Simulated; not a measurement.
# Mg_i (6-fold void) in MgS (F-43m), charge 0, part 2 of 2

How does the lattice of MgS (F-43m) respond to Mg_i (6-fold void) at charge 0, and which states lie at the filling edge? The model is a cell of 54 host atoms with 1 Mg put in.

Plane-wave PAW DFT, r2SCAN; relaxation and single points of a defect supercell.

So far: The structure; Geometry, r2SCAN.

**3. Single point**

Level of this step: plane-wave PAW DFT, r2SCAN; single point of a neutral defect supercell on the structure relaxed with r2SCAN; PAW set soft_1.

Defect states can disperse in a cell of this size, so the energy is taken again at a 2×2×2 shifted mesh, on the relaxed structure. This run also reports how far each state near the gap is spread.

The sampling is now a 2×2×2 shifted mesh.

q0.point/input.yaml reads:

```yaml
crystal:
  checkpoint: "../q0.relax.run"
  host: checkpoint
basis:
  ecutwfc: 500
  xc_grid: 2
hamiltonian:
  xc: r2scan
  pseudopotentials: { kind: paw, paw: { folder: soft_1 } }
kpoints:
  mp_grid: { grid: [2, 2, 2], shift: [0.5, 0.5, 0.5] }
scf:
  occupations: { method: fermi_dirac, width: 0.01 }
  max_iter: 100
output:
  forces: true
  eigenvalues: true
  charged_corrections:
    epsilon: 4.14
    static_epsilon: 6.73
    defect_position: [0.708333, 0.208333, 0.208333]
  eigenstates: { localisation: true }
  populations: true
  band_densities: [{ bands: [v1, v1] }, { bands: [c1, c1] }]
  write_density: true
  write_potential: true
  volumetric_format: npy
checkpoint:
  read: "../q0.relax.run"
  write: "../q0.point.run"
  compress: false
  write_wavefunctions: false
  write_every: 100000
```

On the command line:

```console
> dft run input.yaml --threads 4 --pin off --max-ram 15073MiB --backend cpu --events-out ev --progress --plain --runs-dir out
```

Numbers of over 12 decimals in the logs are rounded to 6 here.

What it wrote:

```text
[...]
crystal.checkpoint: the structure is that of <dir>, a `relax` run, at its step 13: its result, under r2scan at a charge of 0 e; 55 atoms read, 0 with a starting moment; crystal.structure_sha256 for this input is
[...]
Crystal: 55 atoms, lattice volume = 1226.153 Å³
Basis set: ecut = 500 eV, 30923 PW (Γ), exchange–correlation on 180×180×180 points (8 copies of the dense FFT grid, shifted against one another)
Bands: 276, of which v1, the nominal top of the filled ones, is band 221 counted from 1 (220 counted from 0)
Symmetry: 1 space group operations
[...]
k-points: 4 of 8 (time reversal used)
[...]
SCF iter   6: F=-78480.962439 eV  HF=-78480.962439 eV  |F-HF|=2.78e-9  |Δ(HF+E_count)|=   1.66e-7  Δρ=1.21e-6  dr2=2.58e-8  dr2_τ=1.03e-9  ethr=2.26e-11  ⟨swp⟩=23.0  Hψ=10421  notcnv=0
SCF 1 converged in 6 iterations: F = -78480.962439 eV  dr2 = 2.58e-8
[...]
SCF converged after 6 iterations
Free energy (F): -78480.962439 eV
[...]
Internal energy: -78480.962439 eV  (E = F + TS)
E sigma→0 (E₀):  -78480.962439 eV
Fermi energy:    6.919290 eV
[...]
--- Forces (eV/Å), atoms counted from 1 ---
  atom   1  Mg     0.01601072    -0.00342184    -0.00364029
  atom   2  S     -0.03092638     0.03569444     0.03446395
  [... 24 atoms left out ...]
  atom  27  Mg    -0.01579542     0.00291237     0.00201962
  [... 10 atoms left out ...]
  atom  38  S     -0.05530695    -0.03663300    -0.03776580
  atom  39  Mg     0.00330255    -0.01363125     0.01364938
  atom  40  S      0.04606965     0.02872660     0.03862676
  [... 2 atoms left out ...]
  atom  43  Mg     0.00453977     0.01484148    -0.01244636
  atom  44  S      0.04622190     0.03778293     0.02958646
  atom  45  Mg    -0.00452469    -0.00002591    -0.00121570
  [... 9 atoms left out ...]
  atom  55  Mg     0.00038605    -0.01552901    -0.01423460
  max |Σ_I F_I| component: 3.62e-3 eV/Å
--- Band table (eV) ---
[...]
[... further k-points left out ...]
--- Löwdin populations: 55 sites ---
  site symbol       q [e]
     0     Mg      8.5662
     1      S      7.3178
  [... 24 atoms left out ...]
    26     Mg      8.7854
  [... 10 atoms left out ...]
    37      S      7.2968
    38     Mg      8.6149
    39      S      7.2969
  [... 2 atoms left out ...]
    42     Mg      8.6147
    43      S      7.2969
    44     Mg      8.6310
  [... 9 atoms left out ...]
    54     Mg      8.7346
  spilling = 0.009322 (of n_electrons = 442.000000)
--- Band densities, each state counted as filled ---
  window                                       electrons  max residual (eV)  cut levels
  bands: [v1, v1]                               2.000000             1.4e-9           0
  bands: [c1, c1]                               2.000000             3.4e-4           0
```

Elapsed: 3.2 min, on 4 threads of Arm Neoverse V1, shared host; peak memory 7.3 GiB.

Under r2SCAN at a 2×2×2 shifted mesh the largest force component on this structure is 0.06 eV/Å.

States next to the filling edge at the first k-point, on the run's own zero (eigenstates.tsv). The participation number counts the atoms that a state is spread over, of 55; bands count from 0.

| spin | band | energy (eV) | occupation | participation | largest share on | share |
| --- | --- | --- | --- | --- | --- | --- |
| both | 215 | 2.801 | 2.00 | 20.7 | S10 | 0.11 |
| both | 216 | 2.830 | 2.00 | 24.5 | S46 | 0.08 |
| both | 217 | 2.937 | 2.00 | 6.2 | S10 | 0.37 |
| both | 218 | 3.077 | 2.00 | 8.0 | S10 | 0.31 |
| both | 219 | 3.478 | 2.00 | 2.9 | S10 | 0.58 |
| both | 220 | 6.415 | 2.00 | 12.0 | Mg27 | 0.19 |
| both | 221 | 7.332 | 0.00 | 40.5 | Mg19 | 0.07 |
| both | 222 | 7.765 | 0.00 | 39.4 | Mg55 | 0.05 |
| both | 223 | 7.767 | 0.00 | 42.5 | Mg19 | 0.05 |
| both | 224 | 7.938 | 0.00 | 45.7 | Mg19 | 0.05 |
| both | 225 | 8.100 | 0.00 | 33.5 | Mg55 | 0.08 |

Under r2SCAN at the first k-point of a 2×2×2 shifted mesh, the highest filled state is spread over 12 of 55 atoms, and the lowest empty one, 0.92 eV above it, is spread over 40 of 55 atoms.

Löwdin populations of the atoms near the centre, and their excess over far atoms of the same element, which can also hold differences between inequivalent host sites (the log counts sites from 0):

| atom | distance from the centre (Å) | electrons | excess |
| --- | --- | --- | --- |
| Mg55 | 0.86 | 8.735 | 0.170 |
| Mg45 | 2.41 | 8.631 | 0.066 |
| Mg39 | 2.43 | 8.615 | 0.050 |
| Mg43 | 2.44 | 8.615 | 0.050 |
| S38 | 2.47 | 7.297 | -0.020 |
| S40 | 2.49 | 7.297 | -0.019 |
| S44 | 2.49 | 7.297 | -0.019 |
| Mg27 | 2.74 | 8.785 | 0.221 |

Smooth density of the highest filled band in the bc plane at fractional x = 0.708, through the centre, with atoms of Mg and S within 0.45 Å of it.

Ten even steps from '0' (0.000 Å⁻³) to '9' (0.078 Å⁻³), each cell a mean:
```
0000000000000000000000000000000000
0000000000000000000000000000000000
0000000000000000000000000000000000
0000000000000000000000000000000000
0000000000000000000000000000000000
0000000000000000000000000000000000
0000000000000000000000000000000000
0000000000000000000000000000000000
0000000000000000000000000000000000
0000000000000000000000000000000000
0000000000000000000000000000000000
0000000000000000000000000000000000
0122100000000000000000000000000000
0245520000000000000000000000000000
0012310000000000000000000000000000
0000000000000000000000000000000000
0012223321000000000000000000000000
0013567764200000000000000000000000
0001479986310000000000000000000000
0100137996300010000000000000000000
0233102565300242000000000000000000
0025410133200254100000000000000000
0001320001100133100000000000000000
0000010000000001000000000000000000
```
Columns run along b (12.0 Å), rows up along c (12.0 Å). Atoms in or near the plane, at fractional coordinates: Mg at (0.00, 0.00), Mg at (0.00, 0.67), S at (0.09, 0.75), S at (0.42, 0.42), Mg at (0.34, 0.67), S at (0.42, 0.75), Mg at (0.68, 0.00), S at (0.75, 0.09), Mg at (0.67, 0.34), S at (0.75, 0.42), Mg at (0.67, 0.67), S at (0.75, 0.75).

Smooth density of the lowest empty band in the bc plane at fractional x = 0.708, through the centre, with atoms of Mg and S within 0.45 Å of it.

Ten even steps from '0' (0.02 × 1e-2 Å⁻³) to '9' (1.05 × 1e-2 Å⁻³), each cell a mean:
```
0112221100000001223221000011111100
0011222111000001122221000011222110
0000111111100001111111000011222211
1000001111100001111100000011122221
1221100000111212110000002221111211
0122210000001222210000002222101111
0011210000000012100000000222100000
0000000000000000000000000000000000
0011100000000000000000000000001100
1122211110000001111110000000011222
2222222111000001111111000000111223
2112222111100000111111000000111222
2312321111112221101110001222111111
1367741001001222100010001222100110
0037951000000122200000000122000000
0001221000000001110000000011100000
1111000111110000110000000000111000
0112211122110001111100000000111110
0001122221100001111110000000111110
1111012221001211122210000000011221
2357411121014874222221001221001222
2236841012102894112321001222000122
1113541001100254111221000122100011
1112221000100002222210000011100000
```
Columns run along b (12.0 Å), rows up along c (12.0 Å). Atoms in or near the plane, at fractional coordinates: Mg at (0.00, 0.00), Mg at (0.00, 0.67), S at (0.09, 0.75), S at (0.42, 0.42), Mg at (0.34, 0.67), S at (0.42, 0.75), Mg at (0.68, 0.00), S at (0.75, 0.09), Mg at (0.67, 0.34), S at (0.75, 0.42), Mg at (0.67, 0.67), S at (0.75, 0.75).

Electrostatic potential energy in the bc plane at fractional x = 0.708, through the centre, with atoms of Mg and S within 0.45 Å of it. With pseudopotentials it is smooth inside the atoms' cores, unlike the true potential.

Ten even steps from '0' (-38 eV) to '9' (9 eV), each cell a mean:
```
0489999987314789999973004899999730
4578999998766789999997545789999975
8889999999988899999999988899999999
8778999999998779999999987789999999
8411489999986214799999973126999999
8510048999997200379999983001699889
7862137887678731268876787411588755
2688778874015887788840148887888610
0479999986101689999862005899999840
5689999998744689999987546899999987
8889999999988889999999888899999999
8767999999998779999999987789999999
8412689999985214899999973136999999
8620269999996100389988984001699999
8875478987788621268866787411588877
5789889986347887788840048887888742
2689999987425799999872005899999862
6788888888777889999997556899999987
8889987788988899999999988899999999
9888998788999889999999987789999999
8534799888998535899999972126999999
8510279988998510379999983001699999
8853268887788852268876787422588767
3788789986347887788861137887888610
```
Columns run along b (12.0 Å; values clipped at the 3rd and 97th percentile), rows up along c (12.0 Å). Atoms in or near the plane, at fractional coordinates: Mg at (0.00, 0.00), Mg at (0.00, 0.67), S at (0.09, 0.75), S at (0.42, 0.42), Mg at (0.34, 0.67), S at (0.42, 0.75), Mg at (0.68, 0.00), S at (0.75, 0.09), Mg at (0.67, 0.34), S at (0.75, 0.42), Mg at (0.67, 0.67), S at (0.75, 0.75).

**4. Outcome**

| Item | Value |
| --- | --- |
| charge | 0 |
| total moment | none, the run has no spin polarisation |
| energy over the lowest state of this charge, uncorrected | 0.07 eV |
| energy gained in the first finished relaxation of this state as set up | 2.88 eV, from the start as set up |
| largest displacement from the places given at the start | 0.94 Å |
| neighbours of Mg55 | S 2.45, S 2.46, S 2.46, S 2.59, Mg 2.75, Mg 2.78, Mg 2.78 Å |
| highest filled state at the first k-point | spread over 12 of 55 atoms |
| lowest empty state at the first k-point | 0.92 eV above it, spread over 40 of 55 atoms |

What this shows: At charge 0 the cell relaxes by 2.88 eV from its start (a figure that depends in part on that start) in its first finished relaxation; after the last one (r2SCAN) atoms stand up to 0.94 Å from the places given at the start; at the first k-point the highest filled state is spread over 12 of 55 atoms and the lowest empty one lies 0.92 eV above it. place-levels (r2SCAN) holds charge 0 at 2 μB (lowest) and 0 μB (0.07 eV over the lowest), and puts (+1/0) at 4.03 eV and (0/−1) at 4.48 eV above the valence top, with a gap of 4.14 eV. Another run of this charge, with another spin or start, lies 0.07 eV lower under r2SCAN at a 2×2×2 shifted mesh, a margin that sampling or further relaxation can turn. The energy fell by 2.885 eV from the randomly displaced start; against the sites as typed, Mg27 ends farthest off, by 0.94 Å, once the mean shift is taken out. Mg55 ends 0.86 Å from where it was put, so the defect's name tells the start alone. What this leaves open: r2SCAN makes the gap too small and tends to spread out bound carriers.

[Logs are printed without paths, hosts, clocks, repeated set-up lines and the standing remarks that a program may print on its own settings, such as how far it seeks lower states.]

[Hosts, paths, dates, database ids (printed as entryN), source tags and the programs' standing remarks are cut or masked in the printed files.]

[A defect's name tells the site on which it was built; relaxed atoms can leave that site.]

[For some hosts the program warned that the k-mesh of the response run may be too coarse for force constants and the static dielectric constant; such warnings are not shown here.]
